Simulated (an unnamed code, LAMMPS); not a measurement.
# Ca2+ PF6- in sulfolane and 1,3-dioxolane at 350 K (197 atoms) in motion

Wanted: a short trajectory of Ca2+ PF6- in sulfolane and 1,3-dioxolane at 350 K (197 atoms) with its pair distributions.

Main program and level: unnamed code; Kohn-Sham DFT, PBEsol, PAW (set soft_2), plane waves.

Report form: the programs' logs are mostly left out.

## Step 1: The structure

The cell holds 197 atoms: 22 O, 4 S, 37 C, 74 H, 8 P, 48 F and 4 Ca. Its edges and angles: a = 13.294 Å, b = 13.294 Å, c = 13.294 Å, α = 90.0°, β = 90.0°, γ = 90.0°. 4 sulfolane, 7 1,3-dioxolane, 4 Ca2+, 8 PF6- placed at random, at 1.64 g/cm³; overlaps pushed apart, then 10 ps at 550 K with stiff harmonic cages for PF6 and BF4 with UFF radii; divalent ions of Li, Roberts, Chakravorty and Merz (J. Chem. Theory Comput. 9, 2733 (2013)); MMFF94 bonds, angles, torsions, charges and radii (Halgren, J. Comput. Chem. 17, 490 (1996)) in harmonic and 12-6 forms; charges of ions scaled by 0.8. Snapshot after 30 ps at 350 K and fixed volume.

What the set-up can't give: The network of contacts between molecules at the start is that of the classical potential that made the cell. The functional has no dispersion term, which matters for the binding between molecules or layers. The density was typed from a rule of thumb and may lie off the real one at this temperature. Sampling is at Γ alone, for a cell whose shortest periodic width is 13 Å.

## Step 2: How the cell was made

A classical potential makes the cell.

This step: classical MD, stiff harmonic cages for PF6 and BF4 with UFF radii; divalent ions of Li, Roberts, Chakravorty and Merz (J. Chem. Theory Comput. 9, 2733 (2013)); MMFF94 bonds, angles, torsions, charges and radii (Halgren, J. Comput. Chem. 17, 490 (1996)) in harmonic and 12-6 forms; charges of ions scaled by 0.8 (LAMMPS 22 Jul 2025 - Update 4).

File in.lmp:

```
# Ca2+ PF6- in sulfolane and 1,3-dioxolane
units real
atom_style full
boundary p p p
bond_style harmonic
angle_style harmonic
dihedral_style opls
improper_style harmonic
special_bonds lj 0 0 0.5 coul 0 0 0.75
read_data data.lmp
neigh_modify delay 0 every 1 check yes one 4000
comm_modify cutoff 12.0
timestep 0.5
thermo_style custom step time temp pe press density
thermo_modify norm yes
# push overlapping molecules apart
pair_style soft 2.6
pair_coeff * * 0.0
variable a equal ramp(1,60)
fix ad all adapt 1 pair soft a * * v_a
velocity all create 550 195663 mom yes dist gaussian
fix lim all nve/limit 0.03
fix lan all langevin 550 550 50 195664 zero yes
thermo 1000
run 3000 post no
unfix ad
pair_style lj/cut/coul/long 9.0
pair_modify mix arithmetic tail yes
pair_coeff 1 1 0.0763 3.0960   # O
pair_coeff 2 2 0.2681 3.4180   # S
pair_coeff 3 3 0.0678 3.3680   # C
pair_coeff 4 4 0.0216 2.5400   # H
pair_coeff 5 5 0.0763 3.0430   # O
pair_coeff 6 6 0.3050 3.6946   # P
# [... 20 lines left out ...]
compute msd all msd com yes
thermo 7500
fix md all nvt temp 350 350 100
run 30000 post no
print "== T350: mean square displacement over the hold $(c_msd[4]:%.2f) A^2"
unfix md
uncompute msd
write_dump all custom T350.dump id type xs ys zs modify sort id
```

Run with:

```bash
$ lmp -in in.lmp -log none -nocite
```

The input also reads data.lmp (atoms, bonds and types; not printed here).

## Step 3: Single point at the start

A single point comes first, to see the forces before anything moves.

File input.yaml:

```yaml
crystal:
  lattice:
    - [13.2945, 0.0, 0.0]
    - [0.0, 13.2945, 0.0]
    - [0.0, 0.0, 13.2945]
  atoms:
    - { symbol: O, position: [0.06038, 0.6023, 0.79053] }
    - { symbol: S, position: [0.06383, 0.53445, 0.87768] }
    - { symbol: O, position: [0.13422, 0.45175, 0.8755] }
    - { symbol: C, position: [0.08227, 0.61001, 0.98471] }
    - { symbol: C, position: [0.9899, 0.60687, 0.04781] }
    - { symbol: C, position: [0.90455, 0.56294, 0.98472] }
    - { symbol: C, position: [0.93943, 0.49904, 0.89665] }
    - { symbol: H, position: [0.10003, 0.68822, 0.95784] }
    - { symbol: H, position: [0.14747, 0.58724, 0.03124] }
    - { symbol: H, position: [0.97486, 0.67477, 0.08735] }
    - { symbol: H, position: [0.00146, 0.56342, 0.11182] }
    - { symbol: H, position: [0.85591, 0.62069, 0.94935] }
    - { symbol: H, position: [0.84826, 0.52348, 0.03085] }
    - { symbol: H, position: [0.94479, 0.41793, 0.91071] }
    - { symbol: H, position: [0.89999, 0.51256, 0.8273] }
    - { symbol: O, position: [0.675, 0.2365, 0.32969] }
    - { symbol: S, position: [0.76131, 0.23372, 0.39885] }
    - { symbol: O, position: [0.8017, 0.32894, 0.43638] }
    - { symbol: C, position: [0.73045, 0.14919, 0.4962] }
    - { symbol: C, position: [0.81541, 0.07636, 0.50424] }
    - { symbol: C, position: [0.83546, 0.05865, 0.39325] }
    - { symbol: C, position: [0.8535, 0.15988, 0.34839] }
    - { symbol: H, position: [0.65567, 0.11599, 0.46763] }
    - { symbol: H, position: [0.7113, 0.18449, 0.56747] }
    - { symbol: H, position: [0.79288, 0.00694, 0.54447] }
    - { symbol: H, position: [0.88449, 0.10501, 0.53414] }
    - { symbol: H, position: [0.76175, 0.03408, 0.36684] }
    - { symbol: H, position: [0.89397, 0.99816, 0.37377] }
    - { symbol: H, position: [0.92608, 0.19089, 0.37629] }
    - { symbol: H, position: [0.84669, 0.16389, 0.26308] }
    - { symbol: O, position: [0.76362, 0.62703, 0.59707] }
    - { symbol: S, position: [0.85169, 0.64786, 0.53526] }
    [... 159 atom lines left out ...]
    - { symbol: F, position: [0.8166, 0.81449, 0.71784] }
    - { symbol: F, position: [0.85145, 0.94448, 0.85322] }
    - { symbol: Ca, position: [0.11527, 0.69615, 0.63694] }
    - { symbol: Ca, position: [0.26746, 0.35393, 0.80152] }
    - { symbol: Ca, position: [0.70531, 0.83945, 0.94398] }
    - { symbol: Ca, position: [0.56595, 0.27508, 0.1978] }
kpoints:
  mp_grid: { grid: [1, 1, 1] }
hamiltonian:
  xc: pbesol
scf:
  occupations: { method: fermi_dirac, width: 0.05 }
output:
  forces: true
  stress: true
```

Run with:

```bash
$ dft run input.yaml --threads 4 --pin off --max-ram 8192MiB --backend cpu --events-out ev --progress --plain --runs-dir out
```

Run time: 77 s. Hardware: 4 threads of Arm Neoverse N1, shared host; peak memory 3.6 GiB; 5 min of CPU time.

The run gave:

```
free energy            : -77704.8042 eV
free energy per atom   : -394.4406 eV/atom
SCF cycles             : 11
pressure               : 2.891 GPa
r.m.s. force component : 1.033 eV/Å
longest force          : 6.495 eV/Å
Fermi energy           : 2.568 eV
```

The r.m.s. force component of 1.0 eV/Å and the pressure of 2.9 GPa set the starting point.

Length of the force by element:

| element | coordination | atoms | mean length of the force (eV/Å) | spread | least | most |
| --- | --- | --- | --- | --- | --- | --- |
| C | all | 37 | 1.86 | 0.701 | 0.859 | 3.78 |
| Ca | all | 4 | 0.785 | 0.242 | 0.441 | 1.09 |
| F | all | 48 | 1.73 | 0.886 | 0.512 | 5.18 |
| H | all | 74 | 1.06 | 0.666 | 0.281 | 3.52 |
| O | all | 22 | 1.33 | 0.574 | 0.470 | 2.91 |
| P | all | 8 | 3.62 | 1.28 | 2.28 | 6.49 |
| S | all | 4 | 2.11 | 0.469 | 1.45 | 2.64 |

## Step 4: Dynamics started at 350 K

A Nosé–Hoover thermostat steers the temperature while disturbing the dynamics little. The time step is 0.5 fs, short enough for the stretching of bonds to hydrogen.

input.yaml, as its differences from that of step 3:

```diff
@@ -16 +16,8 @@
   stress: true
+md:
+  timestep: 0.5
+  n_steps: 70
+  ensemble: nvt_nose_hoover
+  temperature: 350
+  initial_velocities: maxwell_boltzmann
+  seed: 9792
```

Wall time 51 min (4 threads); peak memory 4 GiB; 3.3 h of CPU time.

The program notes that the SCF threshold is loose for the stress and it switched symmetry off.

Rows from the run:

| time (fs) | T (K) | potential (meV/atom) | conserved (meV/atom) |
| --- | --- | --- | --- |
| 0.0 | 350 | 0.0 | 0.00 |
| 2.5 | 354 | -0.5 | 0.02 |
| 4.5 | 389 | -5.0 | -0.01 |
| 7.0 | 418 | -8.7 | 0.03 |
| 9.5 | 478 | -16.6 | -0.03 |
| 11.5 | 490 | -18.1 | -0.02 |
| 14.0 | 477 | -16.5 | 0.01 |
| 16.5 | 466 | -15.1 | -0.02 |
| 18.5 | 424 | -9.8 | 0.04 |
| 21.0 | 427 | -10.4 | -0.03 |
| 23.5 | 398 | -6.8 | 0.01 |
| 25.5 | 395 | -6.5 | 0.01 |
| 28.0 | 401 | -7.4 | -0.01 |
| 30.5 | 387 | -5.7 | 0.03 |
| 32.5 | 416 | -9.7 | -0.04 |
| 35.0 | 396 | -7.3 | 0.03 |

Mean square displacement from the first frame to the last: O 0.042 Å², S 0.015 Å², C 0.044 Å², H 0.14 Å², P 0.019 Å², F 0.050 Å², Ca 0.025 Å².

Mean square displacement against time lag:

| time lag (fs) | C (Å²) | Ca (Å²) | F (Å²) | H (Å²) | O (Å²) | P (Å²) | S (Å²) |
| --- | --- | --- | --- | --- | --- | --- | --- |
| 0.50 | 2.2e-5 | 6.3e-6 | 1.8e-5 | 2.3e-4 | 1.6e-5 | 1.0e-5 | 7.2e-6 |
| 1.00 | 8.8e-5 | 2.5e-5 | 7.0e-5 | 9.0e-4 | 6.4e-5 | 4.1e-5 | 2.9e-5 |
| 1.50 | 2.0e-4 | 5.7e-5 | 1.6e-4 | 0.00201 | 1.4e-4 | 9.3e-5 | 6.4e-5 |
| 2.50 | 5.4e-4 | 1.6e-4 | 4.4e-4 | 0.00535 | 4.0e-4 | 2.6e-4 | 1.7e-4 |
| 3.00 | 7.7e-4 | 2.2e-4 | 6.4e-4 | 0.00748 | 5.7e-4 | 3.7e-4 | 2.5e-4 |
| 4.00 | 0.00133 | 4.0e-4 | 0.00113 | 0.0124 | 0.00100 | 6.6e-4 | 4.3e-4 |
| 4.50 | 0.00166 | 5.0e-4 | 0.00143 | 0.0151 | 0.00126 | 8.3e-4 | 5.3e-4 |
| 5.00 | 0.00201 | 6.1e-4 | 0.00177 | 0.0178 | 0.00155 | 0.00103 | 6.4e-4 |
| 6.00 | 0.00281 | 8.7e-4 | 0.00253 | 0.0233 | 0.00219 | 0.00147 | 8.9e-4 |
| 6.50 | 0.00324 | 0.00101 | 0.00297 | 0.0260 | 0.00255 | 0.00172 | 0.00102 |
| 7.50 | 0.00418 | 0.00134 | 0.00393 | 0.0313 | 0.00334 | 0.00228 | 0.00129 |
| 8.00 | 0.00468 | 0.00151 | 0.00447 | 0.0338 | 0.00377 | 0.00258 | 0.00143 |
| 9.00 | 0.00573 | 0.00190 | 0.00562 | 0.0390 | 0.00469 | 0.00324 | 0.00173 |
| 9.50 | 0.00628 | 0.00211 | 0.00625 | 0.0415 | 0.00518 | 0.00359 | 0.00188 |
| 10.00 | 0.00685 | 0.00233 | 0.00690 | 0.0441 | 0.00569 | 0.00396 | 0.00204 |
| 11.00 | 0.00802 | 0.00281 | 0.00829 | 0.0494 | 0.00676 | 0.00473 | 0.00235 |
| 11.50 | 0.00863 | 0.00306 | 0.00903 | 0.0522 | 0.00732 | 0.00514 | 0.00251 |
| 12.50 | 0.00986 | 0.00359 | 0.0106 | 0.0576 | 0.00849 | 0.00598 | 0.00283 |
| 13.00 | 0.0105 | 0.00388 | 0.0114 | 0.0603 | 0.00910 | 0.00642 | 0.00299 |
| 13.50 | 0.0111 | 0.00417 | 0.0122 | 0.0629 | 0.00972 | 0.00686 | 0.00315 |
| 14.50 | 0.0124 | 0.00479 | 0.0139 | 0.0676 | 0.0110 | 0.00776 | 0.00347 |
| 15.00 | 0.0130 | 0.00511 | 0.0148 | 0.0697 | 0.0117 | 0.00822 | 0.00363 |
| 16.00 | 0.0143 | 0.00579 | 0.0167 | 0.0731 | 0.0130 | 0.00915 | 0.00393 |
| 16.50 | 0.0149 | 0.00614 | 0.0176 | 0.0743 | 0.0137 | 0.00962 | 0.00408 |
| 17.50 | 0.0161 | 0.00688 | 0.0195 | 0.0760 | 0.0151 | 0.0105 | 0.00438 |

The drift taken off is the plain mean over atoms, not the centre of mass, so with hydrogen in the cell the heavy atoms' values at short lags are too large.

Over the second half of 35 fs the temperature averages 407 K with swings of 15 K r.m.s. The conserved energy stays within 0.080 meV/atom, peak to peak. From first frame to last H has the largest mean square displacement, 0.14 Å² at the end; the farthest move is 0.80 Å. The mean temperature of 407 K lies well off the 350 K of the input, so the thermostat hasn't yet brought the run to equilibrium. The run spans 0.04 ps, too short for its means to be equilibrium values.

## Step 5: Structure statistics late in the run

The g(r) is a mean over the second half; what follows it is taken at the last frame.

Bonds before and after, by the cutoffs listed below:

| pair | bonds before | bonds after | mean before (Å) | mean after (Å) | spread before (Å) | spread after (Å) |
| --- | --- | --- | --- | --- | --- | --- |
| H-C | 74 | 74 | 1.096 | 1.100 | 0.031 | 0.036 |
| F-P | 48 | 48 | 1.606 | 1.643 | 0.039 | 0.081 |
| F-Ca | 23 | 23 | 2.598 | 2.559 | 0.184 | 0.227 |
| C-C | 19 | 19 | 1.518 | 1.516 | 0.028 | 0.041 |
| C-O | 28 | 28 | 1.423 | 1.417 | 0.025 | 0.031 |
| C-S | 8 | 8 | 1.749 | 1.836 | 0.024 | 0.037 |
| O-Ca | 10 | 10 | 2.442 | 2.437 | 0.088 | 0.119 |
| O-S | 8 | 8 | 1.465 | 1.447 | 0.010 | 0.038 |

Density 1.64 g/cm³, 11.93 Å³ an atom.

Mean of 13 frames. g(r), total and by pair (bins of 0.2 Å):

| r (Å) | total | H-H | H-F | H-C | H-O | H-P | H-Ca |
| --- | --- | --- | --- | --- | --- | --- | --- |
| 1.00 | 1.38 | 0.00 | 0.00 | 9.75 | 0.00 | 0.00 | 0.00 |
| 1.20 | 1.55 | 0.00 | 0.00 | 11.02 | 0.00 | 0.00 | 0.00 |
| 1.40 | 0.90 | 0.00 | 0.00 | 0.00 | 0.00 | 0.00 | 0.00 |
| 1.60 | 1.03 | 0.32 | 0.00 | 0.00 | 0.00 | 0.00 | 0.00 |
| 1.80 | 0.78 | 3.44 | 0.00 | 0.00 | 0.00 | 0.00 | 0.00 |
| 2.00 | 0.54 | 0.50 | 0.11 | 0.47 | 4.53 | 0.00 | 0.00 |
| 2.20 | 1.62 | 0.50 | 0.61 | 4.68 | 3.15 | 0.00 | 0.00 |
| 2.40 | 1.42 | 1.67 | 0.73 | 0.34 | 0.26 | 0.00 | 0.00 |
| 2.60 | 0.87 | 1.80 | 0.74 | 0.58 | 1.26 | 0.00 | 0.00 |
| 2.80 | 0.84 | 1.21 | 0.75 | 0.92 | 1.92 | 0.00 | 0.00 |
| 3.00 | 0.76 | 1.07 | 0.87 | 1.27 | 0.79 | 0.28 | 0.00 |
| 3.20 | 0.98 | 1.06 | 0.85 | 1.44 | 1.42 | 0.68 | 0.37 |
| 3.40 | 0.99 | 0.81 | 0.72 | 1.46 | 1.27 | 1.08 | 1.21 |
| 3.60 | 0.87 | 0.92 | 0.70 | 1.06 | 0.86 | 1.44 | 1.60 |
| 3.80 | 0.81 | 1.10 | 0.76 | 0.62 | 0.63 | 2.03 | 0.97 |
| 4.00 | 0.91 | 1.38 | 0.90 | 0.81 | 0.56 | 1.18 | 1.06 |
| 4.20 | 0.93 | 1.08 | 1.01 | 0.59 | 0.83 | 1.07 | 0.87 |
| 4.40 | 0.99 | 0.93 | 1.00 | 0.74 | 1.07 | 1.10 | 1.29 |
| 4.60 | 1.02 | 0.84 | 1.20 | 0.86 | 1.08 | 0.89 | 1.08 |
| 4.80 | 1.03 | 0.83 | 1.11 | 1.08 | 0.77 | 0.86 | 0.92 |
| 5.00 | 1.05 | 0.89 | 1.07 | 0.95 | 0.93 | 0.96 | 1.19 |
| 5.20 | 1.04 | 0.84 | 1.14 | 0.90 | 1.10 | 1.00 | 0.97 |
| 5.40 | 1.11 | 0.94 | 1.18 | 1.08 | 1.10 | 0.98 | 0.97 |
| 5.60 | 1.05 | 0.94 | 1.14 | 0.95 | 1.04 | 1.03 | 1.67 |
| 5.80 | 1.00 | 0.84 | 1.08 | 0.76 | 1.06 | 0.77 | 1.65 |
| 6.00 | 1.01 | 0.97 | 1.17 | 0.80 | 1.01 | 1.45 | 1.13 |
| 6.20 | 0.99 | 0.93 | 1.04 | 0.90 | 0.89 | 1.37 | 0.83 |
| 6.40 | 0.99 | 0.95 | 1.07 | 0.97 | 0.78 | 1.39 | 1.07 |

Bonds by pair of elements; cutoffs follow the first minimum of g(r), held within bounds set by covalent radii, and pairs that aren't listed don't count as bonded (cutoffs were set anew for this text, so counts can differ from the run's own analysis):

| pair A-B | cutoff (Å) | bonds | mean length (Å) | spread (Å) | shortest (Å) | B about A | A about B |
| --- | --- | --- | --- | --- | --- | --- | --- |
| H-C | 1.34 | 74 | 1.1 | 0.036 | 1.01 | 1 | 2 |
| F-P | 2 | 48 | 1.64 | 0.081 | 1.53 | 1 | 6 |
| F-Ca | 3.1 | 23 | 2.56 | 0.227 | 2.20 | 0.479 | 5.75 |
| C-C | 1.85 | 19 | 1.52 | 0.041 | 1.45 | 1.03 | 1.03 |
| C-O | 1.73 | 28 | 1.42 | 0.031 | 1.37 | 0.757 | 1.27 |
| C-S | 2.21 | 8 | 1.84 | 0.037 | 1.76 | 0.216 | 2 |
| O-Ca | 3.02 | 10 | 2.44 | 0.119 | 2.21 | 0.455 | 2.5 |
| O-S | 1.93 | 8 | 1.45 | 0.038 | 1.38 | 0.364 | 2 |

How many atoms have how many bonded neighbours:

| element | mean | 1 | 2 | 3 | 4 | 6 | 8 | 9 |
| --- | --- | --- | --- | --- | --- | --- | --- | --- |
| C | 4 | 0 | 0 | 0 | 37 | 0 | 0 | 0 |
| Ca | 8.25 | 0 | 0 | 0 | 0 | 0 | 3 | 1 |
| F | 1.48 | 25 | 23 | 0 | 0 | 0 | 0 | 0 |
| H | 1 | 74 | 0 | 0 | 0 | 0 | 0 | 0 |
| O | 2.09 | 3 | 14 | 5 | 0 | 0 | 0 | 0 |
| P | 6 | 0 | 0 | 0 | 0 | 8 | 0 | 0 |
| S | 4 | 0 | 0 | 0 | 4 | 0 | 0 | 0 |

Bond angles, per cent of each kind in bins of 5°:

| angle (°) | F-P-F | C-C-H | H-C-O | H-C-H |
| --- | --- | --- | --- | --- |
| 80–85 | 8.3 | 0.0 | 0.0 | 0.0 |
| 85–90 | 32.5 | 0.0 | 0.0 | 0.0 |
| 90–95 | 30.0 | 0.0 | 0.0 | 0.0 |
| 95–100 | 9.2 | 1.3 | 1.8 | 2.7 |
| 100–105 | 0.0 | 7.9 | 17.9 | 13.5 |
| 105–110 | 0.0 | 30.3 | 35.7 | 27.0 |
| 110–115 | 0.0 | 35.5 | 30.4 | 32.4 |
| 115–120 | 0.0 | 22.4 | 14.3 | 21.6 |
| 120–125 | 0.0 | 2.6 | 0.0 | 2.7 |
| 125–130 | 0.0 | 0.0 | 0.0 | 0.0 |
| 130–135 | 0.0 | 0.0 | 0.0 | 0.0 |
| 135–140 | 0.0 | 0.0 | 0.0 | 0.0 |
| 140–145 | 0.0 | 0.0 | 0.0 | 0.0 |
| 145–150 | 0.0 | 0.0 | 0.0 | 0.0 |
| 150–155 | 0.0 | 0.0 | 0.0 | 0.0 |
| 155–160 | 0.0 | 0.0 | 0.0 | 0.0 |
| 160–165 | 0.8 | 0.0 | 0.0 | 0.0 |
| 165–170 | 2.5 | 0.0 | 0.0 | 0.0 |
| 170–175 | 7.5 | 0.0 | 0.0 | 0.0 |
| 175–180 | 9.2 | 0.0 | 0.0 | 0.0 |

Bond angles (no mean is given where the spread exceeds 20°):

| angle | count | mean (°) | spread (°) |
| --- | --- | --- | --- |
| F-P-F | 120 | - | - |
| C-C-H | 76 | 111 | 4.7 |
| H-C-O | 56 | 110 | 4.7 |
| H-C-H | 37 | 110 | 6 |

Bond length by coordination (bonds to H left out):

| element | coordination | atoms | mean bond length (Å) |
| --- | --- | --- | --- |
| Ca | 8 | 3 | 2.50 |
| Ca | 9 | 1 | 2.59 |
| F | 1 | 25 | 1.59 |
| F | 2 | 23 | 2.13 |
| O | 1 | 3 | 1.41 |
| O | 2 | 14 | 1.59 |
| O | 3 | 5 | 1.79 |

Rings of the network by King's shortest-path rule, up to 12 atoms, one path for each pair of neighbours; H, halogens, alkali and alkaline-earth atoms are left out, and the last column divides by all other atoms, bonded or not:

| ring size (atoms) | rings | per network atom |
| --- | --- | --- |
| 5 | 11 | 0.155 |

Counting bonds as in the table, all C atoms have 4, 75 % of Ca atoms have 8, 52 % of F atoms have 1 and all H atoms have 1 bonded neighbour. All rings counted have 5 atoms.

(Part 1 of 2 ends here.)

[Logs are printed without paths, hosts, clocks, repeated set-up lines and the standing remarks that a program may print on its own settings, such as how far it seeks lower states.]

[Hosts, paths, dates, database ids (printed as entryN), source tags and the programs' standing remarks are cut or masked in the printed files.]

[The MMFF94 radii named for the starting cell were scaled by 0.96; in molecules described by MMFF94, hydrogen bound to N, O or S took a small fixed 12-6 site in their place.]
